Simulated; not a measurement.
# Angle-resolved view of the (111) face of rock-salt TaC (slab Ta5C6), part 2 of 4

How far below the vacuum do the levels of the (111) face of rock-salt TaC (slab Ta5C6) lie, and where along the normal do they sit?

DFT, PBEsol, plane-wave PAW, default files, scalar-relativistic (the session's first sound run).

So far, work function, upper face (eV): step 3 (relaxation) 7.17.

## (4) Layer-resolved bands, DOS and potential

The main run: bands along the zone's path, each state's share in the top and middle regions, the DOS and the planar potential.

input.yaml

```yaml
crystal:
  lattice:
    - [3.1437967492, 0.0, 0.0]
    - [1.5718983746, 2.7226078491, 0.0]
    - [0.0, 0.0, 28.8344964841]
  atoms:
    - { symbol: C, position: [0.6666666667, 0.6666666667, 0.7149400538] }
    - { symbol: Ta, position: [0.3333333333, 0.3333333333, 0.6806381008] }
    - { symbol: C, position: [0.0, 0.0, 0.6310286082] }
    - { symbol: Ta, position: [0.6666666667, 0.6666666667, 0.589021818] }
    - { symbol: C, position: [0.3333333333, 0.3333333333, 0.544510909] }
    - { symbol: Ta, position: [0.0, 1.0, 0.5] }
    - { symbol: C, position: [0.6666666667, 0.6666666667, 0.455489091] }
    - { symbol: Ta, position: [0.3333333333, 0.3333333333, 0.4100769472] }
    - { symbol: C, position: [0.0, 0.0, 0.368444362] }
    - { symbol: Ta, position: [0.6666666667, 0.6666666667, 0.3186861106] }
    - { symbol: C, position: [0.3333333333, 0.3333333333, 0.2844629375] }
kpoints:
  mp_grid: { grid: [12, 12, 1] }
scf:
  occupations: { method: fermi_dirac, width: 0.05 }
  n_extra_bands: 10
hamiltonian:
  xc: pbesol
  pseudopotentials: { kind: paw }
output:
  forces: true
  write_potential: true
  volumetric_format: []
  efg: { contact_densities: true }
  dos:
    projected: true
    de: 0.05
    e_range: [-30, 12]
    method: { smearing: { sigma: 0.15, scheme: gaussian } }
  eigenstates:
    kpoints:
      - [-0.33333333, 0.33333333, 0.0]
      - [-0.375, 0.3125, 0.0]
      - [-0.41666667, 0.29166667, 0.0]
      - [-0.45833333, 0.27083333, 0.0]
      - [0.5, 0.25, 0.0]
      - [0.45833333, 0.22916667, 0.0]
      # [... 30 more points ...]
      - [-0.375, 0.25, 0.0]
      - [-0.35416667, 0.29166667, 0.0]
    e_range: [-8.0, 4.0]
    unfold:
      supercell_matrix: [[1, 0, 0], [0, 1, 0], [0, 0, 1]]
      layers:
        axis: 3
        edges: [0.14574, 0.389261, 0.394786, 0.604617, 0.610024, 0.853662]
```

On the command line:

```
dft run input.yaml --threads 4 --pin off --max-ram 8192MiB --backend cpu --events-out ev --progress --plain --runs-dir out
```

Numbers of over 12 decimals in the logs are rounded to 6 here.

The log of the run:

```text
[...]
Crystal: 11 atoms, lattice volume = 246.804 Å³
Basis set: ecut = 420 eV, 4789 PW (Γ), exchange–correlation on 48×48×400 points (8 copies of the dense FFT grid, shifted against one another)
Bands: 55, of which v1, the nominal top of the filled ones, is band 45 counted from 1 (44 counted from 0)
Symmetry: 6 space group operations
[...]
k-points: 19 of 144 (time reversal used)
[...]
SCF iter   1: F=—  HF=-50513.500650 eV  |F-HF|=—  |Δ(HF+E_count)|=         —  Δρ=9.35e-3  dr2=2.28e0  ethr=1.77e-3  ⟨swp⟩=8.2  Hψ=5024  notcnv=0  defer=16
[...]
SCF iter   9: F=-50513.379867 eV  HF=-50513.379867 eV  |F-HF|=6.82e-9  |Δ(HF+E_count)|=   4.09e-8  Δρ=1.37e-6  dr2=1.41e-8  ethr=1.12e-10  ⟨swp⟩=21.9  Hψ=9965  notcnv=0
SCF 1 converged in 9 iterations: F = -50513.379867 eV  dr2 = 1.41e-8
[...]
SCF converged after 9 iterations
Free energy (F): -50513.379867 eV
[...]
Internal energy: -50513.353941 eV  (E = F + TS)
E sigma→0 (E₀):  -50513.366904 eV
Entropy (-TS):   -0.025927 eV (-2.357 meV/atom)
Fermi energy:    5.071794 eV
[...]
--- Forces (eV/Å), atoms counted from 1 ---
  atom   1  C      0.00000000     0.00000000    -0.00084704
  atom   2  Ta     0.00000000     0.00000000     0.00239505
  atom   3  C     -0.00000000     0.00000000     0.00596676
  atom   4  Ta     0.00000000     0.00000000     0.28813934
  atom   5  C     -0.00000000    -0.00000000    -0.22272433
  atom   6  Ta    -0.00000000     0.00000000    -0.06948976
  atom   7  C      0.00000000     0.00000000    -0.00238412
  atom   8  Ta    -0.00000000    -0.00000000    -0.00374521
  atom   9  C      0.00000000    -0.00000000     0.00154222
  atom  10  Ta    -0.00000000    -0.00000000    -0.00072738
  atom  11  C     -0.00000000    -0.00000000     0.00186738
  max |Σ_I F_I| component: 7.10e-6 eV/Å
[...]
atom   1  C  V_zz =    +3.554700   η = 0.0000   by run symmetry: allowed
            electrostatic potential = -415.108147 V   contact ρ = 864.607482 e/Å³
  atom   2  Ta V_zz =   +15.671740   η = 0.0000   by run symmetry: allowed
            electrostatic potential = -14484.451499 V   contact ρ = 8144206.537451 e/Å³
  atom   3  C  V_zz =    +0.528913   η = 0.0000   by run symmetry: allowed
            electrostatic potential = -413.385148 V   contact ρ = 861.808650 e/Å³
  atom   4  Ta V_zz =    +0.826068   η = 0.0000   by run symmetry: allowed
            electrostatic potential = -14483.093387 V   contact ρ = 8144154.791041 e/Å³
  atom   5  C  V_zz =    -0.231025   η = 0.0000   by run symmetry: allowed
            electrostatic potential = -412.967358 V   contact ρ = 861.455320 e/Å³
  atom   6  Ta V_zz =    -1.370886   η = 0.0000   by run symmetry: allowed
            electrostatic potential = -14482.969830 V   contact ρ = 8144140.350477 e/Å³
  atom   7  C  V_zz =    -0.241587   η = 0.0000   by run symmetry: allowed
            electrostatic potential = -412.959464 V   contact ρ = 861.436387 e/Å³
  atom   8  Ta V_zz =    +1.280356   η = 0.0000   by run symmetry: allowed
            electrostatic potential = -14483.044651 V   contact ρ = 8144154.664134 e/Å³
  atom   9  C  V_zz =    +0.567738   η = 0.0000   by run symmetry: allowed
            electrostatic potential = -413.372997 V   contact ρ = 861.798090 e/Å³
  atom  10  Ta V_zz =   +15.880021   η = 0.0000   by run symmetry: allowed
            electrostatic potential = -14484.450803 V   contact ρ = 8144206.660193 e/Å³
  atom  11  C  V_zz =    +3.625205   η = 0.0000   by run symmetry: allowed
            electrostatic potential = -415.118730 V   contact ρ = 864.591301 e/Å³
--- Band table (eV; the first three rows and the last of 19) ---
  k-point 0: bands = [... 41 lower, 4.7132, 4.7132, 4.8963, 5.1229, 5.1229, 5.7148, 5.7148, 5.8120, ... 6 higher]
  k-point 1: bands = [... 41 lower, 3.8891, 4.0487, 4.9312, 5.4010, 5.4505, 5.9963, 6.0826, 6.3132, ... 6 higher]
  k-point 2: bands = [... 41 lower, 3.8042, 3.8869, 4.2516, 5.2249, 5.3089, 5.9959, 6.6433, 6.7012, ... 6 higher]
  k-point 18: bands = [... 41 lower, 4.4246, 5.0013, 5.0125, 6.3080, 6.3774, 6.4342, 7.2959, 7.3134, ... 6 higher]
```

Wall time 49 s (4 threads of Arm Neoverse N1, shared host); peak memory 0.92 GiB; 3.1 min of CPU time.

This step gave:

```
share of occupied states in no projected shell : 0.0066 of the occupied states in the window
DOS at the Fermi level                         : 3.350 states/eV/cell
```

A(k,E), total over k along the path and E. Zero: Fermi level.

Ten even steps from '_' (0.1 eV⁻¹) to '@' (6.0 eV⁻¹), each cell a mean:
```
##++--::::--++====**##++====**++++::..====::______::++++**##
--++--::::::==++++++====::====**====##==--::::::::::::++++::
**..::::::::::--**####++##++##**++==::--::..________..::==**
::++--::........::::++++====**--------..__________::::..::::
__..--==--::::::--::==%%%%@@++==::--::::::::::::::::::::..__
++++--::--==::..::::====##++------::........::::==++----==++
==++%%@@@@##**==::--::::**==..::..::--==####****++++****++==
::......::==##@@%%----==..--==--++##%%##****####**==::::::::
______________..==****==++==++##**==----::::----..__________
__________________..--++==++++::::::------::....::..________
____________..::--****++****++**==--::::--::::::::::::______
++++++++++++++==++****++====****++==::............::--++++++
____......::==**##**==++++++==++****##**----------::......__
==++++++**######****++------==++**==--==++****++**##**++++==
%%####%%@@%%##**++====++**++====****++++++==========**####%%
%%%%%%%%##**####****==--::::==****%%%%****####%%%%%%####%%%%
--==++++++++--::----==++**++++--------****##########%%##==--
++==----------::..::::--::----::..::------::------------==++
----------++==--::..____________::::----::....________..----
**--::----::::::__________________..::....::..____..::::--++
__::::::______..::::::::::::::::::..__..::....::::::....::__
__________________________________________::..______::..____
```
Columns: k along the path (Å⁻¹) from 0 to 3.15; rows upwards: E (eV) from -7.7 to 2.55.

A(k,E), top over k along the path and E. Zero: Fermi level.

Ten even steps from '_' (0.02 eV⁻¹) to '@' (2.59 eV⁻¹), each cell a mean:
```
::..........::::::==++------==--::..__....__________..::::--
............::::::::::::..::::--::::--......................
..__............::------==----::::........____________......
__....__________....::::::::::......______________....______
____..::............::======--::....................::....__
++++==::::::..__....::::--::....::..______..::::--==--==++++
++**%%@@@@##++::........::......__..::==####**++==++****++++
::......::==##%%**::..::__..::::==**####++****##**==::::::::
______________..--++==::--::--++++==----::........__________
____________________::--::----::..::::::....____....________
..__________..::--++============--::..................____..
******++++++++==========----======--....________..::--++****
____........--++++==--======--====++**++--::::::::......____
--------==++++==--==--::::::------::::--++++++++++**==------
======++++==::----::::------::::----::::::::::::::::========
::::::--....::::::::..........::..----::::----------::::::::
....::..::--::......................::----::..........::....
==--....::......____............____..........::::::::..--==
..................________________..__....______________....
......____________________________________..________........
______________________......________________........________
____________________________________________________________
```
Columns: k along the path (Å⁻¹) from 0 to 3.15; rows upwards: E (eV) from -7.7 to 2.55.

A(k,E), middle over k along the path and E. Zero: Fermi level.

Values in eV⁻¹, 12 rows by 16 columns, each cell a mean:
```
2.13 1.04 0.97 1.82 1.72 1.60 0.88 1.14 1.82 1.23 1.87 0.94 0.46 0.99 2.32 2.17
1.95 0.90 0.64 0.75 1.59 2.31 1.70 2.04 1.78 1.30 1.07 0.43 0.29 0.32 0.77 2.05
0.37 1.22 1.20 0.70 0.69 1.24 2.52 2.22 1.30 1.08 0.50 0.45 0.45 0.55 0.56 0.38
0.30 0.47 0.77 1.17 0.92 0.85 1.89 1.13 0.57 0.56 0.56 0.57 0.62 0.78 0.52 0.31
0.06 0.06 0.13 0.40 0.97 1.31 1.14 1.32 1.16 0.78 0.55 0.74 0.87 0.23 0.09 0.06
0.05 0.06 0.08 0.14 0.38 1.10 1.19 1.27 0.98 0.77 0.96 0.85 0.69 0.51 0.13 0.05
0.11 0.17 0.30 0.55 1.25 1.29 0.92 1.01 1.26 1.12 0.67 0.42 0.40 0.43 0.28 0.12
1.23 1.26 1.65 2.04 1.86 1.25 0.91 1.03 1.55 1.45 1.31 0.97 0.83 1.01 1.11 1.16
3.08 3.19 2.66 2.38 2.24 2.21 1.91 2.06 2.24 2.33 2.30 3.02 3.10 3.47 3.37 3.13
0.87 1.21 1.35 1.16 0.97 0.86 1.18 1.02 0.81 1.20 1.49 1.05 1.19 0.98 1.29 0.94
2.08 1.24 1.67 1.56 0.67 0.18 0.15 0.15 0.25 0.96 1.02 0.61 0.27 0.35 0.65 1.94
0.34 0.66 0.16 0.11 0.53 0.68 0.62 0.64 0.69 0.33 0.43 0.73 0.40 0.41 0.84 0.41
```
Columns: k along the path (Å⁻¹) from 0 to 3.15; rows upwards: E (eV) from -7.7 to 2.55.

Peaks of A(k,E) at the labelled points: for each region the eleven nearest the zero at most, each over 6 % of that point's highest, and the highest may be left out; weight and spread sum the levels within three half widths or 0.3 eV, so near peaks share levels. Peaks of the spectral function, the first 40 of 85 rows:

```
point  weight on  E (eV)  A (1/eV)  weight near the peak  rms spread of levels (eV)
    K      total   -4.92     4.101                     1                          0
    K      total   -4.56     7.836                     4                      0.116
    K      total   -4.34     7.868                     4                      0.116
    K      total   -3.94     5.888                     2                      0.045
    K      total   -2.76     6.451                     2                      0.001
    K      total   -0.64     6.595                     2                      0.001
    K      total   -0.06     6.616                     2                      0.006
    K      total     1.3     7.928                     3                      0.052
    K      total    2.26     8.416                     3                      0.046
    K        top   -5.58     2.404                 0.745                      0.001
    K        top   -4.56      1.01                 0.696                      0.107
    K        top   -4.34     1.813                 0.696                      0.107
    K        top   -3.94     1.861                 0.652                      0.045
    K        top   -2.76      3.19                 0.999                      0.001
    K        top   -0.64     3.042                  0.93                          0
    K        top   -0.06     3.027                 0.919                      0.001
    K        top     1.3     0.793                 0.278                      0.048
    K        top    2.26     1.371                 0.485                      0.047
    K     middle   -5.58     1.475                 0.392                      0.011
    K     middle   -4.92     3.407                 0.905                          0
    K     middle   -4.58     5.687                 2.571                      0.113
    K     middle   -4.36     4.278                 2.571                      0.113
    K     middle   -3.94     1.886                 0.587                      0.045
    K     middle   -0.64     0.431                 0.119                      0.001
    K     middle   -0.06     0.502                 0.135                      0.006
    K     middle     1.3     6.217                 2.389                      0.052
    K     middle    2.24     5.176                 1.826                      0.044
    Γ      total   -3.32     6.763                     2                          0
    Γ      total    -2.8     3.936                     1                          0
    Γ      total   -2.38     6.929                     2                          0
    Γ      total      -2     3.951                     1                          0
    Γ      total   -1.48     6.748                     2                          0
    Γ      total   -0.36      7.67                     3                      0.086
    Γ      total   -0.18     5.956                     5                      0.183
    Γ      total    0.04     7.584                     3                      0.107
    Γ      total    0.66      8.58                     3                      0.046
    Γ      total    1.54     8.763                     3                      0.037
    Γ        top   -3.32     2.449                 0.732                          0
    Γ        top    -2.8     1.463                 0.383                          0
    Γ        top   -2.38     2.348                 0.683                          0
```

The DOS has structure finer than the step of the table below, so its rows give means over 0.5 eV, whole bins alone (the curve runs from -16.2 to 2.27 eV). Peaks (eV: height): total -4.92: 10.3, -2.73: 6.86, -0.62: 9.14, 1.98: 5.95; C 2p -5.83: 2.91, -4.92: 5.22, -2.73: 3.54, -0.62: 5.57; Ta 5d -4.62: 4.64, -2.73: 3.03, 1.27: 3.08, 1.98: 3.81; C 2s -11.22: 3.21, -8.72: 2.55; Ta 6s -13.32: 0.467, -12.62: 0.559, -12.03: 0.627, -11.22: 0.621.

* holds the states left over by the projection beside any projected weight of its own. Table of DOS by E, zero at the Fermi level; means over each step; values in states/eV/cell:

```
E (eV)   total     C 2p    Ta 5d    C 2s    Ta 6s   Ta 6p*
 -15.0  4.2e-5        0        0  1.5e-5   2.6e-5        0
 -14.5  0.0944  0.00125   2.1e-4  0.0343   0.0577   8.0e-4
 -14.0   0.330  0.00756  0.00250   0.126    0.189  0.00507
 -13.5   0.517   0.0191   0.0106   0.211    0.263   0.0119
 -13.0   0.714   0.0314   0.0305   0.310    0.322   0.0199
 -12.5    1.73   0.0618    0.339   0.823    0.459   0.0436
 -12.0    3.11   0.0895    0.834    1.59    0.521   0.0771
 -11.5    4.22   0.0949     1.23    2.34    0.433    0.119
 -11.0    4.19   0.0892     1.13    2.50    0.328    0.135
 -10.5    1.07   0.0140    0.254   0.731   0.0356   0.0403
 -10.0   0.195   0.0220   0.0309  0.0978   0.0399  0.00413
  -9.5    1.99    0.132    0.385    1.12    0.297   0.0489
  -9.0    3.55    0.234    0.874    2.01    0.344   0.0958
  -8.5    2.28    0.120    0.645    1.35   0.0880   0.0714
  -8.0   0.373    0.131    0.130  0.0701   0.0366  0.00623
  -7.5   0.804    0.321    0.290   0.101   0.0791   0.0131
  -7.0    2.37     1.01    0.883   0.223    0.216   0.0386
  -6.5    2.53     1.19    0.931   0.133    0.237   0.0462
  -6.0    3.79     1.88     1.35   0.201    0.280   0.0851
  -5.5    3.31     1.63     1.27   0.147    0.168   0.0936
  -5.0    8.97     4.50     3.85   0.219    0.144    0.258
  -4.5    9.08     4.40     4.24   0.142   0.0681    0.231
  -4.0    7.99     3.88     3.70   0.165   0.0705    0.176
  -3.5    5.91     2.86     2.71   0.133   0.0611    0.141
  -3.0    4.21     2.08     1.96  0.0486   0.0370   0.0825
  -2.5    4.56     2.45     1.94  0.0450   0.0323   0.0913
  -2.0    1.81     1.03    0.709  0.0175  0.00877   0.0428
  -1.5    1.75    0.729    0.942  0.0415  0.00968   0.0309
  -1.0    5.86     2.95     2.49   0.225   0.0781    0.117
  -0.5    7.96     4.79     2.46   0.316    0.197    0.192
   0.0    3.85     2.18     1.41   0.128   0.0387   0.0907
   0.5    3.77     1.50     2.06  0.0835   0.0460   0.0803
   1.0    2.88     1.03     1.68  0.0707   0.0365   0.0620
   1.5    3.88    0.925     2.73  0.0936   0.0539   0.0804
   2.0    4.94     1.33     3.30   0.117   0.0864    0.106
```

Sums over each group's atoms; a table of it gives point samples, which can step over narrow peaks. DOS of the group against E, zero at the Fermi level; 7 of 14 lines; values in states/eV:

```
E (eV)  other layers: Ta 5d  middle: C 2p  other layers: C 2p  middle: Ta 5d  layer 2: Ta 5d  layer 3: C 2p  layer 1: C 2p
   -15                    0             0                   0              0               0              0              0
   -14              0.00164       0.00378             0.00161         3.2e-4          3.6e-4        0.00144         3.0e-4
   -13               0.0137        0.0177             0.00696         0.0118         0.00262        0.00480        0.00200
   -12                0.425        0.0515              0.0215          0.343          0.0269         0.0144        0.00674
   -11                0.746        0.0313              0.0272          0.173           0.229         0.0192        0.00921
   -10               0.0122       0.00716             0.00469        0.00279         0.00456        0.00375         5.9e-4
    -9                0.456        0.0220               0.104         0.0112           0.386         0.0504         0.0530
    -8               0.0566        0.0924             0.00899         0.0487         0.00623        0.00857         8.0e-4
    -7                0.525         0.729               0.126          0.283          0.0482          0.117        0.00522
    -6                0.819          1.14               0.426          0.462           0.151          0.403         0.0245
    -5                 2.53          3.30               0.798           1.40           0.209          0.753         0.0601
    -4                 2.28          1.07                1.35          0.620           0.710           1.18          0.171
    -3                0.917         0.303               0.700          0.165           0.569          0.235          0.459
    -2                0.425         0.450               0.307          0.103           0.215          0.137          0.184
    -1                 1.44         0.297                1.27          0.313           0.699          0.238           1.02
     0                0.605         0.247               0.826          0.304           0.259          0.284          0.630
     1                 1.11         0.324               0.331          0.284          0.0710          0.149          0.161
     2                 2.19         0.521               0.533           1.06           0.361          0.212          0.328
```

This run's widths, added to any smearing of the DOS itself: Gaussian 0.3 eV, Lorentzian 0.05 eV plus 0.03 an eV of depth. The intensity by binding energy, zero at the Fermi level; values in % of the maximum within 13 eV:

```
binding energy (eV)  21.2 eV  60 eV  150 eV  1486.7 eV  5950 eV
                 -1    0.795  0.845   0.881      0.734    0.727
                  0     29.1   32.1    31.6       22.5     22.1
                  1     65.8   70.3    63.0       60.3     59.6
                  2     23.8   23.2    20.0       20.8     20.6
                  3     51.9   51.5    40.9       49.3     48.8
                  4     88.6   78.3    68.6       87.4     86.8
                  5     88.8   71.9    70.8       86.9     87.3
                  6     35.4   31.1    35.6       34.1     35.2
                  7     21.1   19.0    25.3       22.4     23.1
                  8     6.36   8.94    17.7       8.47     8.08
                  9     17.8   40.1    96.3       30.4     27.1
                 10     3.80   8.58    22.4       7.78     7.13
                 11     12.6   31.5    87.7       35.7     32.0
                 12        -   21.7    61.9       28.6     27.8
                 13        -   5.71    18.9       6.95     8.16
                 14        -   2.01    7.08       2.51     3.33
                 15        -  0.632    1.83      0.749    0.838
                 16        -  0.361   0.939      0.414    0.428
```

(Continued in part 3 of 4.)

[Logs are printed without paths, hosts, clocks, repeated set-up lines and the standing remarks that a program may print on its own settings, such as how far it seeks lower states.]

[Hosts, paths, dates, database ids (printed as entryN), source tags and the programs' standing remarks are cut or masked in the printed files.]

[Maps of the electrostatic potential energy from the program leave out the sawtooth potential of an applied field or a dipole correction, so their vacuum need not be flat; work functions include it.]
